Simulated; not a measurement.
# Charge state −2 of Al_N in AlN (F-43m)

Wanted: the geometry of Al_N at charge −2 in AlN (F-43m), and the states that it brings. We take a cell of 54 host atoms with 1 N taken out and 1 Al put in.

Method: plane-wave PAW DFT, r2SCAN; relaxation and single points of a defect supercell at fixed charge in a uniform background.

## (1) The starting structure

The cell holds 54 atoms: 28 Al and 26 N. Cell: a = 9.270 Å, b = 9.270 Å, c = 9.270 Å, α = 60.0°, β = 60.0°, γ = 60.0°. It derives from AlN (space group F-43m). Nearest the centre at fractional (0.417, 0.417, 0.417): Al28 at 0.00 Å, Al27 at 1.89 Å, Al45 at 1.89 Å, Al33 at 1.89 Å, Al29 at 1.89 Å, N40 at 3.09 Å, N44 at 3.09 Å, N34 at 3.09 Å. The cell carries charge −2.

Coordinates:

```xyz
54
Lattice="0.0000 6.5546 6.5546 6.5546 0.0000 6.5546 6.5546 6.5546 0.0000" Properties=species:S:1:pos:R:3 pbc="T T T"
Al    0.0000    0.0000    0.0000
N     1.0924    1.0924    1.0924
Al    2.1849    2.1849    0.0000
N     3.2773    3.2773    1.0924
Al    4.3698    4.3698    0.0000
N     5.4622    5.4622    1.0924
Al    2.1849    0.0000    2.1849
N     3.2773    1.0924    3.2773
Al    4.3698    2.1849    2.1849
N     5.4622    3.2773    3.2773
Al    6.5546    4.3698    2.1849
N     7.6471    5.4622    3.2773
Al    4.3698    0.0000    4.3698
N     5.4622    1.0924    5.4622
Al    6.5546    2.1849    4.3698
N     7.6471    3.2773    5.4622
Al    8.7395    4.3698    4.3698
N     9.8320    5.4622    5.4622
Al    0.0000    2.1849    2.1849
N     1.0924    3.2773    3.2773
Al    2.1849    4.3698    2.1849
N     3.2773    5.4622    3.2773
Al    4.3698    6.5546    2.1849
N     5.4622    7.6471    3.2773
Al    2.1849    2.1849    4.3698
N     3.2773    3.2773    5.4622
Al    4.3698    4.3698    4.3698
Al    5.4622    5.4622    5.4622
Al    6.5546    6.5546    4.3698
N     7.6471    7.6471    5.4622
Al    4.3698    2.1849    6.5546
N     5.4622    3.2773    7.6471
Al    6.5546    4.3698    6.5546
N     7.6471    5.4622    7.6471
Al    8.7395    6.5546    6.5546
N     9.8320    7.6471    7.6471
Al    0.0000    4.3698    4.3698
N     1.0924    5.4622    5.4622
Al    2.1849    6.5546    4.3698
N     3.2773    7.6471    5.4622
Al    4.3698    8.7395    4.3698
N     5.4622    9.8320    5.4622
Al    2.1849    4.3698    6.5546
N     3.2773    5.4622    7.6471
Al    4.3698    6.5546    6.5546
N     5.4622    7.6471    7.6471
Al    6.5546    8.7395    6.5546
N     7.6471    9.8320    7.6471
Al    4.3698    4.3698    8.7395
N     5.4622    5.4622    9.8320
Al    6.5546    6.5546    8.7395
N     7.6471    7.6471    9.8320
Al    8.7395    8.7395    8.7395
N     9.8320    9.8320    9.8320
```

Known beforehand: the electronic dielectric constant, 4.64, and the static one, 8.52, computed on the host (DFPT, PBEsol, on the r2SCAN cell), and a cell off the functional's own equilibrium shifts the ionic part.

The cell's shortest repeat is 9.3 Å.

## (2) Relaxation, r2SCAN

Random displacements of about 0.05 Å break the site symmetry at the start, so that the relaxation can reach a distorted minimum if there is one. Forces are taken at one point at (¼, ¼, ¼). The cell holds 2 electrons more than the neutral one, with a uniform background that keeps it neutral on the whole.

Contents of qm2.relax/input.yaml:

```yaml
crystal:
  lattice:
    - [0.0, 2.18487925, 2.18487925]
    - [2.18487925, 0.0, 2.18487925]
    - [2.18487925, 2.18487925, 0.0]
  atoms:
    - { symbol: Al, position: [0.0, 0.0, 0.0] }
    - { symbol: "N", position: [0.25, 0.25, 0.25] }
  supercell: [3, 3, 3]
  defects: [{ substitution: { at: 27, symbol: Al } }]
total_charge: -2
basis:
  ecutwfc: 500
  xc_grid: 2
hamiltonian:
  xc: r2scan
kpoints:
  mp_grid: { grid: [1, 1, 1], shift: [0.25, 0.25, 0.25] }
scf:
  occupations: { method: fixed }
  max_iter: 80
output:
  forces: true
  charged_corrections: { epsilon: 4.64, static_epsilon: 8.52 }
relax:
  f_tol: 0.02
  max_steps: 80
  random_displacement: { amplitude: 0.05, seed: 9921 }
checkpoint:
  write: "../qm2.relax.run"
  compress: false
  write_wavefunctions: true
  write_every: 100000
```

The run is started by

```console
dft run input.yaml --threads 4 --pin off --max-ram 7536MiB --backend cpu --events-out ev --progress --plain --runs-dir out
```

Numbers of over 12 decimals in the logs are rounded to 6 here.

The program printed:

```text
[... repeated set-up lines and file paths are left out, and long positions are rounded to six places ...]
Engine: dft, aarch64-unknown-linux-gnu
Pseudopotentials: kind: paw
Pseudopotential: Al, paw, valence charge 3, recommended cutoff 500 eV (meta_gga), Al.paw
Pseudopotential: N, paw, valence charge 5, recommended cutoff 500 eV (meta_gga), N.paw
Functional definition: r2SCAN
  parameter k0 = 0.174
  parameter k1 = 0.065
  parameter a1 = 4.9479
  exchange = r2scan_x(k0 = k0, k1 = k1, a1 = a1)
  correlation = r2scan_c
Crystal: 54 atoms, lattice volume = 563.217 Å³
Basis set: ecut = 500 eV, 14331 PW (Γ), exchange–correlation on 144×144×144 points (8 copies of the dense FFT grid, shifted against one another)
Bands: 162, of which v1, the nominal top of the filled ones, is band 108 counted from 1 (107 counted from 0)
Symmetry: 1 space group operations
k-points: 1
Non-local potential: Al, projectors of the file, l = 0: 2, l = 1: 2, l = 2: 1
Non-local potential: N, projectors of the file, l = 0: 2, l = 1: 2, l = 2: 1
PAW form: soft (Blöchl's): semilocal exchange-correlation on the pseudo side does not see the compensation charge
PAW frozen core: Al, regenerated for the run's functional (the file was generated under x = pbe(κ = 0.804, μ = 0.219515), c = pbe(β = 0.066725))
PAW frozen core: N, regenerated for the run's functional (the file was generated under x = pbe(κ = 0.804, μ = 0.219515), c = pbe(β = 0.066725))
PAW one-centre angular grid: Al, 302 points (default); XC on 160 Gauss nodes
PAW one-centre angular grid: N, 302 points (default); XC on 160 Gauss nodes
Initial density: superposition of atomic densities (neutral atoms scaled as one to the charged cell's electrons: chi_scale 0, normalization atom), corrected by the library's trained network
Initial wavefunctions: pseudopotential atomic-orbital guess
Functional: x = r2scan, c = r2scan; τ floored in thin density (d = 2e-4 eV/Å³)
SCF iter   1: F=—  HF=-25178.331062 eV  |F-HF|=—  |Δ(HF+E_count)|=         —  Δρ=1.47e-2  dr2=4.30e0  dr2_τ=4.02e0  ethr=1.77e-3  ⟨swp⟩=5.0  Hψ=567  notcnv=0  defer=51
preconditioner: auto → Resta (q_TF=auto, 2.326 Å⁻¹)  ε∞=3.7  [insulator: Δε(μ)=2.473 eV  Ē_g=13.979 eV  n_scr=112 (ndim 8)  ℏωp=23.0 eV  f_vac=0.000  ε∞_Penn≈3.7]
SCF iter   2: F=—  HF=-25179.519232 eV  |F-HF|=—  |Δ(HF+E_count)|=    1.19e0  Δρ=7.94e-3  dr2=9.03e-1  dr2_τ=1.48e-2  ethr=1.77e-3  ⟨swp⟩=3.0  Hψ=216  notcnv=0  defer=51
SCF iter   3: F=—  HF=-25179.305675 eV  |F-HF|=—  |Δ(HF+E_count)|=   2.14e-1  Δρ=3.42e-3  dr2=5.66e-2  dr2_τ=1.10e-2  ethr=4.18e-4  ⟨swp⟩=4.0  Hψ=265  notcnv=0  defer=52
SCF iter   4: F=—  HF=-25179.299698 eV  |F-HF|=—  |Δ(HF+E_count)|=   5.98e-3  Δρ=1.20e-3  dr2=8.62e-3  dr2_τ=9.16e-4  ethr=2.62e-5  ⟨swp⟩=2.0  Hψ=223  notcnv=0  defer=52
SCF iter   5: F=—  HF=-25179.299927 eV  |F-HF|=—  |Δ(HF+E_count)|=   2.29e-4  Δρ=2.96e-4  dr2=5.73e-4  dr2_τ=1.30e-5  ethr=3.99e-6  ⟨swp⟩=3.0  Hψ=270  notcnv=0  defer=52
SCF iter   6: F=—  HF=-25179.300036 eV  |F-HF|=—  |Δ(HF+E_count)|=   1.10e-4  Δρ=8.44e-5  dr2=3.83e-5  dr2_τ=5.83e-6  ethr=2.65e-7  ⟨swp⟩=2.0  Hψ=221  notcnv=0  defer=52
SCF iter   7: F=-25179.300033 eV  HF=-25179.300034 eV  |F-HF|=1.38e-6  |Δ(HF+E_count)|=   2.48e-6  Δρ=2.74e-5  dr2=3.74e-6  dr2_τ=6.42e-7  ethr=4.63e-9  ⟨swp⟩=4.0  Hψ=462  notcnv=0
SCF 1 converged in 7 iterations: F = -25179.300033 eV  dr2 = 3.74e-6
  greatest PAW one-centre occupation: 0.800 electrons in one spin orbital (limit 2), on the N atom at site 9 (counted from 0), in its partial waves of l = 0
relax step   1: F+E_penalty+E_count = -25179.30003252 eV  Δ(F+E_penalty+E_count) = +0.000e0 eV  max|allowed force component| = 7.047e0 eV/Å  Δτ_max = 0.0000 Å  (7 SCF iters, dr2 threshold 1.00e-5 eV, accepted)
[... the SCF cycles and remarks between the steps are left out from here to the last step ...]
relax step   2: F+E_penalty+E_count = -25185.49501022 eV  Δ(F+E_penalty+E_count) = -6.195e0 eV  max|allowed force component| = 2.171e0 eV/Å  Δτ_max = 0.1969 Å  (6 SCF iters, dr2 threshold 1.00e-4 eV, accepted)
relax step   3: F+E_penalty+E_count = -25186.64849468 eV  Δ(F+E_penalty+E_count) = -1.153e0 eV  max|allowed force component| = 4.538e-1 eV/Å  Δτ_max = 0.1323 Å  (6 SCF iters, dr2 threshold 1.00e-4 eV, accepted)
relax step   4: F+E_penalty+E_count = -25186.68563577 eV  Δ(F+E_penalty+E_count) = -3.714e-2 eV  max|allowed force component| = 1.292e-1 eV/Å  Δτ_max = 0.0408 Å  (5 SCF iters, dr2 threshold 1.29e-5 eV, accepted)
relax step   5: F+E_penalty+E_count = -25186.67390078 eV  Δ(F+E_penalty+E_count) = +1.173e-2 eV  max|allowed force component| = 2.205e-1 eV/Å  Δτ_max = 0.0110 Å  (6 SCF iters, dr2 threshold 1.04e-6 eV, rejected (line search))
relax step   6: F+E_penalty+E_count = -25186.68938968 eV  Δ(F+E_penalty+E_count) = -3.754e-3 eV  max|allowed force component| = 6.338e-2 eV/Å  Δτ_max = 0.0053 Å  (6 SCF iters, accepted)
relax step   7: F+E_penalty+E_count = -25186.69107788 eV  Δ(F+E_penalty+E_count) = -1.688e-3 eV  max|allowed force component| = 2.530e-2 eV/Å  Δτ_max = 0.0092 Å  (6 SCF iters, accepted)
SCF iter   1: F=—  HF=-25186.691555 eV  |F-HF|=—  |Δ(HF+E_count)|=         —  Δρ=1.70e-4  dr2=1.71e-4  dr2_τ=5.39e-4  ethr=6.16e-7  ⟨swp⟩=4.0  Hψ=323  notcnv=0  defer=51
SCF iter   2: F=—  HF=-25186.691520 eV  |F-HF|=—  |Δ(HF+E_count)|=   3.55e-5  Δρ=9.97e-5  dr2=4.92e-5  dr2_τ=1.15e-6  ethr=7.92e-8  ⟨swp⟩=2.0  Hψ=173  notcnv=0  defer=47
SCF iter   3: F=—  HF=-25186.691283 eV  |F-HF|=—  |Δ(HF+E_count)|=   2.37e-4  Δρ=2.30e-5  dr2=2.77e-6  dr2_τ=4.59e-7  ethr=2.28e-8  ⟨swp⟩=3.0  Hψ=222  notcnv=0  defer=47
SCF iter   4: F=—  HF=-25186.691283 eV  |F-HF|=—  |Δ(HF+E_count)|=   2.93e-7  Δρ=7.27e-6  dr2=2.08e-7  dr2_τ=2.88e-8  ethr=1.28e-9  ⟨swp⟩=2.0  Hψ=221  notcnv=0  defer=47
SCF iter   5: F=-25186.691283 eV  HF=-25186.691283 eV  |F-HF|=2.35e-9  |Δ(HF+E_count)|=   8.61e-8  Δρ=2.42e-6  dr2=2.76e-8  dr2_τ=4.73e-9  ethr=4.63e-11  ⟨swp⟩=4.0  Hψ=427  notcnv=0
SCF 8 converged in 5 iterations: F = -25186.691283 eV  dr2 = 2.76e-8
relax step   8: F+E_penalty+E_count = -25186.69128337 eV  Δ(F+E_penalty+E_count) = -2.055e-4 eV  max|allowed force component| = 1.007e-2 eV/Å  Δτ_max = 0.0031 Å  (5 SCF iters, accepted)
NSCF: frozen V_eff on 1 k-points
the band table was solved once a step of the walk had ended and its energy, with any forces and stress, was formed, with the checks that follow a solve (961 applications of the Hamiltonian). They found nothing against the state; [...]
iter 1 solved again at ethr=1.28e-11 eV; its pass at ethr=3.10e-3 eV (dr2=2.76e-8 eV) is discarded
SCF iter   1: F=—  HF=-25186.691283 eV  |F-HF|=—  |Δ(HF+E_count)|=         —  Δρ=2.42e-6  dr2=2.76e-8  dr2_τ=4.73e-9  ethr=1.28e-11  ⟨swp⟩=1.0  Hψ=453  notcnv=0
SCF iter   2: F=-25186.691283 eV  HF=-25186.691283 eV  |F-HF|=4.66e-9  |Δ(HF+E_count)|=   3.43e-9  Δρ=1.07e-6  dr2=4.77e-9  dr2_τ=6.55e-10  ethr=1.28e-11  ⟨swp⟩=3.0  Hψ=380  notcnv=0
SCF 9 converged in 2 iterations: F = -25186.691283 eV  dr2 = 4.77e-9
NSCF: frozen V_eff on 1 k-points
the band table was solved once a step of the walk had ended and its energy, with any forces and stress, was formed, with the checks that follow a solve (635 applications of the Hamiltonian). They found nothing against the state; [...]
SCF converged after 2 iterations
Free energy (F): -25186.691283 eV
Harris-Foulkes:  -25186.691283 eV  (|F-HF|=4.66e-9)
Internal energy: -25186.691283 eV  (E = F + TS)
E sigma→0 (E₀):  -25186.691283 eV
Fermi energy:    10.513615 eV
--- Per-component energies (eV) ---
  E_band       = 366.045019
  E_kinetic    = 4295.034885
  E_local      = -5979.859140  (includes V_loc(G=0)·N_el)
  E_nonlocal   = 1448.106658
  E_hartree    = 2130.445721
  E_xc         = -2672.337719
  E_vxc        = -3199.501670  (∫ρ·V_xc dr)
  E_paw        = -16620.565112  (= ΣΔE_a)
  E_vpaw       = -628.997686  (= ΣTr[D̂ρ^β])
  E_aug_tail   = 0.000454  (compensation charges beyond the density's cutoff)
  E_vtau       = 170.370051  (kinetic-family band-sum trace: ∫τ·v_τ [+ j·A + Jᵃ·Aᵃ] dr)
  E_ewald      = -7785.065327
  E_core_change = -2.451705  (= ΣΔE_core)
  E_smearing   = -0.000000  (= −TS)
  E_closure    = -0.000000  (closes the sum)
  E_deformation_potential = -34.891898  (in the stress; not in F)
  Σ components = -25186.691283   (vs F -25186.691283, Δ=0.00e0)
--- Forces (eV/Å), atoms counted from 1 ---
  atom   1  Al    -0.00289703    -0.00326371     0.00047474
  atom   2  N     -0.00215370     0.00249116    -0.00203860
  [... 7 atoms left out ...]
  atom  10  N     -0.00030566     0.00035261    -0.00013894
  [... 11 atoms left out ...]
  atom  22  N      0.00278914    -0.00198958     0.00256260
  [... 4 atoms left out ...]
  atom  27  Al     0.00292084     0.00602370     0.00165151
  atom  28  Al     0.00821033    -0.00147856     0.00463769
  atom  29  Al    -0.00382293    -0.01001291     0.00176556
  atom  30  N      0.00283090     0.00526881    -0.00110601
  [... 1 atom left out ...]
  atom  32  N     -0.00096274    -0.00818860     0.00322367
  atom  33  Al     0.00006249     0.00394606    -0.00117957
  atom  34  N      0.00539942    -0.00049554     0.00462152
  [... 10 atoms left out ...]
  atom  45  Al     0.00174879    -0.00358358    -0.00179227
  [... 9 atoms left out ...]
  max |Σ_I F_I| component: 6.91e-3 eV/Å
--- Charged-cell corrections in eV (Makov–Payne, q = -2.000 e, ε = 8.520) ---
  F (periodic)     = -25186.691283  (uncorrected; the corrections below are reported, never added to it)
  E_corr1          = +1.182197  (monopole, q²α_M/2εL)
  F Makov-Payne    = -25185.509087  (F + E_corr1; no measured alignment; for a localised charge, not one spread in a band: unchecked)
  no potential alignment in this run, which stands beside a crystal: run the host's input off dft write-host-input, and read the two finished runs by dft place-levels (neither reads a slab, a wire or a sheet, whose cell leaves a vacuum)
--- Band table (eV) ---
  k-point 0: bands = ["-8.9829", "-8.2421", "-7.8606", "-7.8602", [... 154 left out ...] "18.4128", "18.4944", "18.6440", "18.6460"]
--- Relaxed structure (8 steps of the walk, 7 accepted, 0 SCFs on fresh bases) ---
  F+E_penalty+E_count = -25186.69128337 eV   max|allowed force component| = 1.007e-2 eV/Å
  atoms:
    - { symbol: Al, position: [0.000134, -3.978018508890808e-5, -1.334344856309205e-5] }
    - { symbol: N, position: [0.084020, 0.083703, 0.083816] }
    [... 7 atoms left out ...]
    - { symbol: N, position: [0.073033, 0.416700, 0.416632] }
    [... 11 atoms left out ...]
    - { symbol: N, position: [0.416862, 0.072595, 0.416725] }
    [... 4 atoms left out ...]
    - { symbol: Al, position: [0.322273, 0.321970, 0.322120] }
    - { symbol: Al, position: [0.418311, 0.416579, 0.418049] }
    - { symbol: Al, position: [0.320560, 0.320100, 0.703514] }
    - { symbol: N, position: [0.416444, 0.416398, 0.761792] }
    [... 1 atom left out ...]
    - { symbol: N, position: [0.416922, 0.761775, 0.071933] }
    - { symbol: Al, position: [0.320887, 0.702277, 0.320673] }
    - { symbol: N, position: [0.416594, 0.761372, 0.416435] }
    [... 10 atoms left out ...]
    - { symbol: Al, position: [0.703738, 0.320105, 0.320311] }
    [... 9 atoms left out ...]
```

The job ended after 63 s (4 threads of Arm Neoverse V1, shared host; peak memory 1.1 GiB; 4 min of CPU time).

The steps of the relaxation:

```tsv
step	energy less that of the first step (eV)	largest force component (eV/Å)
1	0.0000	7.0467
2	-6.1950	2.1712
3	-7.3485	0.4538
4	-7.3856	0.1292
5	-7.3739	0.2205
6	-7.3894	0.0634
7	-7.3910	0.0253
8	-7.3913	0.0101
```

Relaxation step 5 was tried and not accepted.

The atoms that moved most (Å, from the sites as typed, ahead of the random displacement):

```tsv
atom	dx	dy	dz	length
Al45	-0.172	0.156	0.155	0.279
Al29	0.155	0.156	-0.171	0.279
Al33	0.151	-0.166	0.151	0.271
Al27	-0.148	-0.148	-0.148	0.256
N40	-0.079	0.081	0.004	0.113
N24	0.003	0.081	-0.079	0.113
N44	-0.076	0.002	0.081	0.111
N12	0.080	0.002	-0.076	0.111
```

The largest force component ends at 0.0101 eV/Å, within the tolerance of 0.02 eV/Å. The energy fell by 7.39 eV, counted from the randomly displaced start.

Neighbours of Al28 at the end:

```tsv
atom	distance (Å)
Al45	2.161
Al29	2.161
Al33	2.163
Al27	2.169
N46	3.177
N30	3.177
N34	3.181
N24	3.197
N40	3.197
N44	3.201
N12	3.201
N22	3.202
N32	3.204
N16	3.205
N26	3.206
N10	3.207
```

[end of part 1 of 2]

[Logs are printed without paths, hosts, clocks, repeated set-up lines and the standing remarks that a program may print on its own settings, such as how far it seeks lower states.]

[Hosts, paths, dates, database ids (printed as entryN), source tags and the programs' standing remarks are cut or masked in the printed files.]

[A defect's name tells the site on which it was built; relaxed atoms can leave that site.]

[For some hosts the program warned that the k-mesh of the response run may be too coarse for force constants and the static dielectric constant; such warnings are not shown here.]
